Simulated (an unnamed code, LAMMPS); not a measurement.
## Liquid furan at 340 K (162 atoms): cheaper and dearer calculations compared

Aim: see how far forces, energy, pressure and gap of liquid furan at 340 K (162 atoms) move when the settings change, and what each change costs. A setting counts as converged where the r.m.s. difference of forces stays under 1 % of the r.m.s. force.

Calculated with the unnamed code; Kohn-Sham DFT, PBE+D4, PAW (set soft_2), plane waves.

## Step 1: Starting point

The cell holds 162 atoms: 72 C, 18 O and 72 H. Cell: a = 12.936 Å, b = 12.936 Å, c = 12.936 Å, α = 90.0°, β = 90.0°, γ = 90.0°. 18 furan placed at random, at 0.94 g/cm³; overlaps pushed apart, then 10 ps at 490 K with MMFF94 bonds, angles, torsions, charges and radii (Halgren, J. Comput. Chem. 17, 490 (1996)) in harmonic and 12-6 forms. Snapshot after 20 ps at 340 K and fixed volume.

What the set-up can't give: The network of contacts between molecules at the start is that of the classical potential that made the cell, and needn't be the one that DFT or experiment would give. The density was typed from a rule of thumb and may lie off the real one at this temperature. Sampling is at Γ alone, for a cell whose shortest periodic width is 13 Å.

## Step 2: How the cell was made

A classical potential makes the cell.

This step: classical MD, MMFF94 bonds, angles, torsions, charges and radii (Halgren, J. Comput. Chem. 17, 490 (1996)) in harmonic and 12-6 forms (LAMMPS 22 Jul 2025 - Update 4).

File in.lmp:

```
# liquid furan
units real
atom_style full
boundary p p p
bond_style harmonic
angle_style harmonic
dihedral_style opls
improper_style harmonic
special_bonds lj 0 0 0.5 coul 0 0 0.75
read_data data.lmp
neigh_modify delay 0 every 1 check yes one 4000
comm_modify cutoff 12.0
timestep 0.5
thermo_style custom step time temp pe press density
thermo_modify norm yes
# push overlapping molecules apart
pair_style soft 2.6
pair_coeff * * 0.0
variable a equal ramp(1,60)
fix ad all adapt 1 pair soft a * * v_a
velocity all create 490 91413 mom yes dist gaussian
fix lim all nve/limit 0.03
fix lan all langevin 490 490 50 91414 zero yes
thermo 1000
run 3000 post no
unfix ad
pair_style lj/cut/coul/long 9.0
pair_modify mix arithmetic tail yes
pair_coeff 1 1 0.0678 3.5860   # C
pair_coeff 2 2 0.0763 2.9870   # O
pair_coeff 3 3 0.0216 2.5400   # H
kspace_style pppm 1.0e-4
thermo 100
minimize 1e-5 1e-3 300 3000
# [... 15 lines left out ...]
compute msd all msd com yes
thermo 5000
fix md all nvt temp 340 340 100
run 20000 post no
print "== T340: mean square displacement over the hold $(c_msd[4]:%.2f) A^2"
unfix md
uncompute msd
write_dump all custom T340.dump id type xs ys zs modify sort id
```

The run is started by

```console
lmp -in in.lmp -log none -nocite
```

Numbers of over 12 decimals in the logs are rounded to 6 here.

The log of the run:

```text
LAMMPS (22 Jul 2025 - Update 4)
Reading data file ...
  orthogonal box = (0 0 0) to (12.93582 12.93582 12.93582)
  162 atoms
  orthogonal box = (0 0 0) to (12.93582 12.93582 12.93582)
  162 bonds
  234 angles
  288 dihedrals
  72 impropers
   Step          Time           Temp          PotEng         Press         Density
         0   0              490            0.18655176     7845.4727      0.93999885
      1000   500            445.26224      1.2292486      4387.2608      0.93999885
      2000   1000           465.50769      1.3119643      16200.605      0.93999885
      3000   1500           558.93126      1.291016       1160.8084      0.93999885
PPPM initialization ...
  G vector (1/distance) = 0.25382524
  grid = 5 5 5
  estimated relative force accuracy = 3.3137429e-05
   Step          Time           Temp          PotEng         Press         Density
[... 14 lines left out ...]
      2000   1000           445.3144       0.585663       6665.5182      0.93999885
   Step          Time           Temp          PotEng         Press         Density
      2000   1000           445.3144       0.585663       6665.5182      0.93999885
[... 5 lines left out ...]
   Step          Time           Temp          PotEng         Press         Density
[... 4 lines left out ...]
   Step          Time           Temp          PotEng         Press         Density
[... 2 lines left out ...]
     25000   24000          351.51819      0.3131785     -5652.0017      0.93999885
     30000   29000          341.13658      0.24710035     685.98975      0.93999885
     35000   34000          345.86968      0.283842      -2179.8956      0.93999885
     37000   36000          349.3518       0.23694971    -1184.5883      0.93999885
== T340: mean square displacement over the hold 25.28 A^2
```

The input also reads data.lmp (atoms, bonds and types; not printed here).

## Step 3: Plane-wave single point

The first run fixes the reference, at a cutoff of 420 eV.

File input.yaml:

```yaml
crystal:
  lattice:
    - [12.93582, 0.0, 0.0]
    - [0.0, 12.93582, 0.0]
    - [0.0, 0.0, 12.93582]
  atoms:
    - { symbol: C, position: [0.91327, 0.54649, 0.1006] }
    - { symbol: C, position: [0.00074, 0.58781, 0.15015] }
    - { symbol: C, position: [0.0436, 0.66343, 0.08797] }
    - { symbol: O, position: [0.98419, 0.66688, 0.99698] }
    - { symbol: C, position: [0.90212, 0.60764, 0.01151] }
    - { symbol: H, position: [0.86652, 0.48923, 0.13169] }
    - { symbol: H, position: [0.03161, 0.56766, 0.2266] }
    - { symbol: H, position: [0.11226, 0.7082, 0.09085] }
    - { symbol: H, position: [0.8369, 0.61597, 0.95474] }
    - { symbol: C, position: [0.0267, 0.90338, 0.36712] }
    - { symbol: C, position: [0.02493, 0.9847, 0.29858] }
    - { symbol: C, position: [0.10189, 0.96682, 0.22909] }
    - { symbol: O, position: [0.13742, 0.86817, 0.24017] }
    - { symbol: C, position: [0.09395, 0.83451, 0.33116] }
    - { symbol: H, position: [0.98882, 0.89787, 0.44458] }
    - { symbol: H, position: [0.98009, 0.05458, 0.3082] }
    - { symbol: H, position: [0.12658, 0.00776, 0.1614] }
    - { symbol: H, position: [0.11123, 0.75956, 0.3605] }
    - { symbol: C, position: [0.0439, 0.53221, 0.50319] }
    - { symbol: C, position: [0.05092, 0.62765, 0.55651] }
    - { symbol: C, position: [0.12387, 0.61492, 0.63283] }
    - { symbol: O, position: [0.17164, 0.51983, 0.61561] }
    - { symbol: C, position: [0.12142, 0.47052, 0.53628] }
    - { symbol: H, position: [0.98964, 0.51888, 0.44222] }
    - { symbol: H, position: [0.0038, 0.69439, 0.5435] }
    - { symbol: H, position: [0.15156, 0.65558, 0.69596] }
    - { symbol: H, position: [0.15536, 0.39841, 0.5096] }
    - { symbol: C, position: [0.3307, 0.86243, 0.44844] }
    - { symbol: C, position: [0.37494, 0.89231, 0.54771] }
    - { symbol: C, position: [0.46272, 0.8375, 0.55878] }
    - { symbol: O, position: [0.48792, 0.79267, 0.46805] }
    - { symbol: C, position: [0.40801, 0.80436, 0.40594] }
    [... 124 atom lines left out ...]
    - { symbol: O, position: [0.1799, 0.16804, 0.64931] }
    - { symbol: C, position: [0.2625, 0.22114, 0.60656] }
    - { symbol: H, position: [0.32715, 0.24151, 0.45847] }
    - { symbol: H, position: [0.15241, 0.13181, 0.39817] }
    - { symbol: H, position: [0.06788, 0.0718, 0.58486] }
    - { symbol: H, position: [0.31013, 0.27784, 0.64831] }
kpoints:
  mp_grid: { grid: [1, 1, 1] }
hamiltonian:
  xc: pbe
  dispersion: d4
scf:
  occupations: { method: gaussian, width: 0.025 }
output:
  forces: true
  stress: true
  populations: true
  dos:
    method: { smearing: { sigma: 0.15 } }
    de: 0.1
    projected: { site_lists: { C: [C], H: [H], O: [O] } }
  eigenvalues: true
  write_density: true
  write_potential: true
  volumetric_format: npy
```

The run is started by

```console
dft run input.yaml --threads 8 --pin off --max-ram 15872MiB --backend cpu --events-out ev --progress --plain --runs-dir out
```

The log of the run:

```text
Engine: dft, aarch64-unknown-linux-gnu
Pseudopotentials: kind: paw
Pseudopotential: C, paw, valence charge 4, recommended cutoff 420 eV (normal), C.paw
Pseudopotential: O, paw, valence charge 6, recommended cutoff 420 eV (normal), O.paw
Pseudopotential: H, paw, valence charge 1, recommended cutoff 420 eV (normal), H.paw
Functional definition: PBE
  parameter kappa = 0.804
  parameter beta = 0.066725
  exchange = pbe_x(kappa = kappa, mu = beta*pi^2/3)
  correlation = pbe_c(beta = beta)
Crystal: 162 atoms, lattice volume = 2164.621 Å³
Basis set: ecut = 420 eV, 42379 PW (Γ), exchange–correlation on 180×180×180 points (8 copies of the dense FFT grid, shifted against one another)
Bands: 396, of which v1, the nominal top of the filled ones, is band 234 counted from 1 (233 counted from 0)
Symmetry: 1 space group operations
Space group: P1 (ITA 1), of the structure as read, at distance tolerance 1.3e-4 Å
k-points: 1
Non-local potential: C, projectors of the file, l = 0: 2, l = 1: 2, l = 2: 1
Non-local potential: O, projectors of the file, l = 0: 2, l = 1: 2, l = 2: 1
Non-local potential: H, projectors of the file, l = 0: 2, l = 1: 1
PAW form: soft (Blöchl's): semilocal exchange-correlation on the pseudo side does not see the compensation charge
PAW one-centre angular grid: C, 110 points (default); XC on 64 Gauss nodes
PAW one-centre angular grid: O, 110 points (default); XC on 64 Gauss nodes
PAW one-centre angular grid: H, 110 points (default); XC on 64 Gauss nodes
Initial density: superposition of atomic densities (neutral atoms: chi_scale 0, normalization atom), corrected by the library's trained network
Initial wavefunctions: pseudopotential atomic-orbital guess
Functional: x = pbe(κ = 0.804, μ = 0.219515), c = pbe(β = 0.066725)
SCF iter   1: F=—  HF=-29402.776032 eV  |F-HF|=—  |Δ(HF+E_count)|=         —  Δρ=9.39e-3  dr2=1.79e0  ethr=1.77e-3  ⟨swp⟩=6.0  Hψ=1788  notcnv=0  defer=51
preconditioner: auto → Resta (q_TF=auto, 2.114 Å⁻¹)  ε∞=2.4  [insulator: Δε(μ)=3.990 eV  Ē_g=14.040 eV  σ=0.025 eV  W_gap=1.00  n_scr=340 (ndim 8)  ℏωp=16.6 eV  f_vac=0.286  D(μ)=0.00/eV (n_scr^D=0)  ε∞_Penn≈2.4]
SCF iter   2: F=—  HF=-29402.429209 eV  |F-HF|=—  |Δ(HF+E_count)|=   3.47e-1  Δρ=3.88e-3  dr2=2.60e-1  ethr=3.82e-4  ⟨swp⟩=2.0  Hψ=703  notcnv=0  defer=149
SCF iter   3: F=—  HF=-29402.414223 eV  |F-HF|=—  |Δ(HF+E_count)|=   1.50e-2  Δρ=1.82e-3  dr2=6.43e-2  ethr=5.55e-5  ⟨swp⟩=4.0  Hψ=498  notcnv=0  defer=149
SCF iter   4: F=—  HF=-29402.421247 eV  |F-HF|=—  |Δ(HF+E_count)|=   7.02e-3  Δρ=5.22e-4  dr2=8.70e-3  ethr=1.37e-5  ⟨swp⟩=3.0  Hψ=482  notcnv=0  defer=149
SCF iter   5: F=—  HF=-29402.422014 eV  |F-HF|=—  |Δ(HF+E_count)|=   7.68e-4  Δρ=2.21e-4  dr2=1.69e-3  ethr=1.86e-6  ⟨swp⟩=3.0  Hψ=480  notcnv=0  defer=149
SCF iter   6: F=—  HF=-29402.421855 eV  |F-HF|=—  |Δ(HF+E_count)|=   1.59e-4  Δρ=8.80e-5  dr2=1.83e-4  ethr=3.60e-7  ⟨swp⟩=2.0  Hψ=466  notcnv=0  defer=149
SCF iter   7: F=—  HF=-29402.421874 eV  |F-HF|=—  |Δ(HF+E_count)|=   1.88e-5  Δρ=5.92e-5  dr2=8.46e-5  ethr=3.91e-8  ⟨swp⟩=2.0  Hψ=481  notcnv=0  defer=149
SCF iter   8: F=—  HF=-29402.422182 eV  |F-HF|=—  |Δ(HF+E_count)|=   3.08e-4  Δρ=1.16e-5  dr2=3.20e-6  ethr=1.81e-8  ⟨swp⟩=2.0  Hψ=611  notcnv=0  defer=149
SCF iter   9: F=—  HF=-29402.422182 eV  |F-HF|=—  |Δ(HF+E_count)|=   4.89e-7  Δρ=6.78e-6  dr2=1.11e-6  ethr=6.83e-10  ⟨swp⟩=2.0  Hψ=481  notcnv=0  defer=149
SCF iter  10: F=—  HF=-29402.422182 eV  |F-HF|=—  |Δ(HF+E_count)|=   1.43e-7  Δρ=2.91e-6  dr2=2.05e-7  ethr=2.37e-10  ⟨swp⟩=2.0  Hψ=481  notcnv=0  defer=149
SCF iter  11: F=-29402.422182 eV  HF=-29402.422182 eV  |F-HF|=2.18e-11  |Δ(HF+E_count)|=   6.23e-9  Δρ=7.17e-7  dr2=1.45e-8  ethr=2.14e-11  ⟨swp⟩=18.0  Hψ=3423  notcnv=0
SCF 1 converged in 11 iterations: F = -29402.422182 eV  dr2 = 1.45e-8
  greatest PAW one-centre occupation: 0.871 electrons in one spin orbital (limit 2), on the O atom at site 30 (counted from 0), in its partial waves of l = 0
WARN: The input density's exchange-correlation potential varies sharply where the density is thin. Do not read a vacuum level from v_tot or v_xc, or from such a field of the output density. On a cell that repeats whose density bears no net charge and no dipole along the vacuum's axis use v_es (v_loc + v_h of the components); [...]
SCF converged after 11 iterations
Free energy (F): -29402.422182 eV
Harris-Foulkes:  -29402.422182 eV  (|F-HF|=2.18e-11)
Internal energy: -29402.422182 eV  (E = F + TS)
E sigma→0 (E₀):  -29402.422182 eV
Fermi energy:    1.166707 eV
--- Per-component energies (eV) ---
  E_band       = -4055.272854
  E_kinetic    = 10643.347925
  E_local      = -37177.868300  (includes V_loc(G=0)·N_el)
  E_nonlocal   = 2964.114299
  E_hartree    = 13723.655712
  E_xc         = -5388.181738
  E_vxc        = -6746.659233  (∫ρ·V_xc dr)
  E_paw        = -10040.715616  (= ΣΔE_a)
  E_vpaw       = -1185.470061  (= ΣTr[D̂ρ^β])
  E_aug_tail   = -0.052728  (compensation charges beyond the density's cutoff)
  E_ewald      = -4118.794791
  E_disp       = -7.926945  (pairwise vdW)
  E_smearing   = -0.000000  (= −TS)
  E_closure    = -0.000000  (closes the sum)
  Σ components = -29402.422182   (vs F -29402.422182, Δ=0.00e0)
--- Forces (eV/Å), atoms counted from 1 ---
  atom   1  C      0.42914537     2.49916455    -1.61299044
  atom   2  C      1.42520773     0.66834315     0.50600425
  atom   3  C     -1.35413623    -1.68872106    -0.45209114
  atom   4  O      0.96480834     1.79444034     0.78098026
  atom   5  C     -1.46756620    -2.39635977     0.06243914
  atom   6  H     -1.28816064    -1.18319672     0.52056144
  atom   7  H     -0.12531039    -0.07036495    -0.39353826
  atom   8  H      0.57098531     0.51265458    -0.07304956
  atom   9  H      1.16606265    -0.40516099     0.62954953
  atom  10  C     -1.30780631    -0.59597832     2.86251077
  atom  11  C      0.35447192     2.31905959    -0.38564914
  atom  12  C     -1.00370160    -0.26119753    -0.92659345
  atom  13  O      0.60049985    -0.05679062     0.76849561
  atom  14  C      0.52229868    -1.12765410    -0.63397154
[...]
atom 161  H     -0.00778736     0.03548637     0.13920858
  atom 162  H     -0.47926378    -0.71308102     0.42265330
  max |Σ_I F_I| component: 2.35e-5 eV/Å
--- Stress (GPa, compression-positive) ---
        0.830973       0.619159       0.154960
        0.619159       0.041145       0.274097
        0.154960       0.274098       0.244746
  P = ⅓ Tr σ = 0.3723 GPa (3.723 kbar)
--- Band table (eV) ---
  k-point 0: bands = ["-23.8527", "-23.8001", "-23.7649", "-23.7562", [... 380 levels ...], "9.1778", "9.2069", "9.2600", "9.2966", "9.3101", "9.3747", "9.3954", "9.4304", "9.4360", "9.4608", "9.5068", "9.5343"]
--- Löwdin populations: 162 sites ---
  site symbol       q [e]
     0      C      4.2125
     1      C      4.1667
     2      C      4.0181
[...]
161      H      0.7867
  spilling = 0.013815 (of n_electrons = 468.000000)
```

It took 17 s on 8 threads of Arm Neoverse V2, shared host; peak memory 2.7 GiB; 2.1 min of CPU time.

The program notes that the exchange-correlation potential is rough where the density is thin.

The run gave:

```
free energy                                      : -29402.4222 eV
free energy per atom                             : -181.4964 eV/atom
SCF cycles                                       : 11
pressure                                         : 0.3723 GPa
r.m.s. force component                           : 0.9583 eV/Å
longest force                                    : 3.886 eV/Å
Fermi energy                                     : 1.167 eV
gap (highest filled to lowest empty level) : 3.703 eV
spilling of the projection                       : 0.01381
```

The r.m.s. force component of 0.96 eV/Å and the pressure of 0.37 GPa set the scale for the differences below.

## Step 4: Functional PBEsol+D4

PBEsol restores the gradient expansion of exchange for slowly varying densities and usually gives shorter bonds in solids than PBE. Besides, the parameters of the dispersion term change with the functional.

This step: Kohn-Sham DFT, PBEsol+D4, PAW (set soft_2), plane waves (unnamed code).

Edit input.yaml of step 3 so:

```diff
@@ -10,3 +10,3 @@
 hamiltonian:
-  xc: pbe
+  xc: pbesol
   dispersion: d4
@@ -23,4 +23 @@
   eigenvalues: true
-  write_density: true
-  write_potential: true
-  volumetric_format: npy
```

The log of the run:

```text
[...]
Crystal: 162 atoms, lattice volume = 2164.621 Å³
Basis set: ecut = 420 eV, 42379 PW (Γ), exchange–correlation on 180×180×180 points (8 copies of the dense FFT grid, shifted against one another)
Bands: 396, of which v1, the nominal top of the filled ones, is band 234 counted from 1 (233 counted from 0)
Symmetry: 1 space group operations
[...]
k-points: 1
[...]
SCF iter   1: F=—  HF=-28954.980037 eV  |F-HF|=—  |Δ(HF+E_count)|=         —  Δρ=1.18e-2  dr2=2.48e0  ethr=1.77e-3  ⟨swp⟩=6.0  Hψ=1791  notcnv=0  defer=50
[...]
SCF iter  10: F=—  HF=-28954.461861 eV  |F-HF|=—  |Δ(HF+E_count)|=   1.56e-7  Δρ=2.25e-6  dr2=1.57e-7  ethr=3.92e-10  ⟨swp⟩=2.0  Hψ=480  notcnv=0  defer=149
SCF iter  11: F=-28954.461861 eV  HF=-28954.461861 eV  |F-HF|=1.56e-8  |Δ(HF+E_count)|=   1.67e-7  Δρ=9.08e-7  dr2=2.25e-8  ethr=2.14e-11  ⟨swp⟩=15.0  Hψ=2538  notcnv=0
SCF 1 converged in 11 iterations: F = -28954.461861 eV  dr2 = 2.25e-8
[...]
SCF converged after 11 iterations
Free energy (F): -28954.461861 eV
[...]
Internal energy: -28954.461861 eV  (E = F + TS)
E sigma→0 (E₀):  -28954.461861 eV
Fermi energy:    1.138353 eV
[...]
Σ components = -28954.461861   (vs F -28954.461861, Δ=0.00e0)
--- Forces (eV/Å), atoms counted from 1 ---
  atom   1  C      0.61584048     2.73868599    -1.71874009
  atom   2  C      1.29908625     0.73308891     0.24685795
  atom   3  C     -1.67885495    -1.84913405    -0.64490309
  atom   4  O      0.88679000     1.60555850     1.09407297
[...]
atom 162  H     -0.40551769    -0.62925648     0.47069962
  max |Σ_I F_I| component: 1.07e-4 eV/Å
--- Stress (GPa, compression-positive) ---
        0.383369       0.626677       0.086009
        0.626677      -0.340698       0.282028
        0.086009       0.282029      -0.193674
  P = ⅓ Tr σ = -0.0503 GPa (-0.503 kbar)
--- Band table (eV) ---
[...]
--- Löwdin populations: 162 sites ---
  site symbol       q [e]
     0      C      4.2186
     1      C      4.1736
     2      C      4.0256
[...]
161      H      0.7831
  spilling = 0.013343 (of n_electrons = 468.000000)
```

Run time: 16 s. Hardware: 8 threads; peak memory 2.7 GiB.

Forces differ from the reference by 164 meV/Å r.m.s., 17 % of their size; the pressure by -0.42 GPa and the gap by -0.014 eV.

## Step 5: Functional BLYP+D4

BLYP pairs Becke exchange with LYP correlation, a common choice for molecules and liquids; it tends to underbind solids. Besides, the parameters of the dispersion term change with the functional.

This step: Kohn-Sham DFT, BLYP+D4, PAW (set soft_2), plane waves (unnamed code).

Edit input.yaml of step 4 so:

```diff
@@ -10,3 +10,3 @@
 hamiltonian:
-  xc: pbesol
+  xc: blyp
   dispersion: d4
@@ -19,3 +19,3 @@
   dos:
-    method: { smearing: { sigma: 0.15 } }
+    method: { smearing: { sigma: 0.08 } }
     de: 0.1
```

The log of the run:

```text
[...]
Crystal: 162 atoms, lattice volume = 2164.621 Å³
Basis set: ecut = 420 eV, 42379 PW (Γ), exchange–correlation on 180×180×180 points (8 copies of the dense FFT grid, shifted against one another)
Bands: 396, of which v1, the nominal top of the filled ones, is band 234 counted from 1 (233 counted from 0)
Symmetry: 1 space group operations
[...]
k-points: 1
[...]
SCF iter   1: F=—  HF=-29507.360685 eV  |F-HF|=—  |Δ(HF+E_count)|=         —  Δρ=9.98e-3  dr2=1.70e0  ethr=1.77e-3  ⟨swp⟩=6.0  Hψ=1790  notcnv=0  defer=48
[...]
SCF iter  10: F=—  HF=-29507.131477 eV  |F-HF|=—  |Δ(HF+E_count)|=   3.36e-7  Δρ=2.66e-6  dr2=1.70e-7  ethr=2.14e-11  ⟨swp⟩=16.0  Hψ=2521  notcnv=0
SCF iter  11: F=-29507.131477 eV  HF=-29507.131477 eV  |F-HF|=7.58e-9  |Δ(HF+E_count)|=   6.50e-8  Δρ=8.98e-7  dr2=2.25e-8  ethr=2.14e-11  ⟨swp⟩=5.0  Hψ=1381  notcnv=0
SCF 1 converged in 11 iterations: F = -29507.131477 eV  dr2 = 2.25e-8
[...]
SCF converged after 11 iterations
Free energy (F): -29507.131477 eV
[...]
Internal energy: -29507.131477 eV  (E = F + TS)
E sigma→0 (E₀):  -29507.131477 eV
Fermi energy:    1.383476 eV
[...]
Σ components = -29507.131477   (vs F -29507.131477, Δ=0.00e0)
--- Forces (eV/Å), atoms counted from 1 ---
  atom   1  C      0.24859788     2.28656494    -1.50375514
  atom   2  C      1.55350889     0.62842261     0.73063894
  atom   3  C     -0.96628945    -1.51640249    -0.21975598
  atom   4  O      0.97526269     1.91342892     0.54003871
[...]
atom 162  H     -0.56280956    -0.80585076     0.35784464
  max |Σ_I F_I| component: 5.58e-5 eV/Å
--- Stress (GPa, compression-positive) ---
        0.969564       0.671197       0.217068
        0.671197       0.126526       0.263940
        0.217068       0.263940       0.408669
  P = ⅓ Tr σ = 0.5016 GPa (5.016 kbar)
--- Band table (eV) ---
[...]
--- Löwdin populations: 162 sites ---
  site symbol       q [e]
     0      C      4.2033
     1      C      4.1567
     2      C      4.0086
[...]
161      H      0.7917
  spilling = 0.014146 (of n_electrons = 468.000000)
```

Run time: 18 s. Hardware: 8 threads; peak memory 2.7 GiB.

Forces differ from the reference by 167 meV/Å r.m.s., 17 % of their size; the pressure by +0.13 GPa and the gap by -0.025 eV.

(Continued in part 2 of 3.)

[Logs are printed without paths, hosts, clocks, repeated set-up lines and the standing remarks that a program may print on its own settings, such as how far it seeks lower states.]

[Hosts, paths, dates, database ids (printed as entryN), source tags and the programs' standing remarks are cut or masked in the printed files.]

[The MMFF94 radii named for the starting cell were scaled by 0.96; in molecules described by MMFF94, hydrogen bound to N, O or S took a small fixed 12-6 site in their place.]
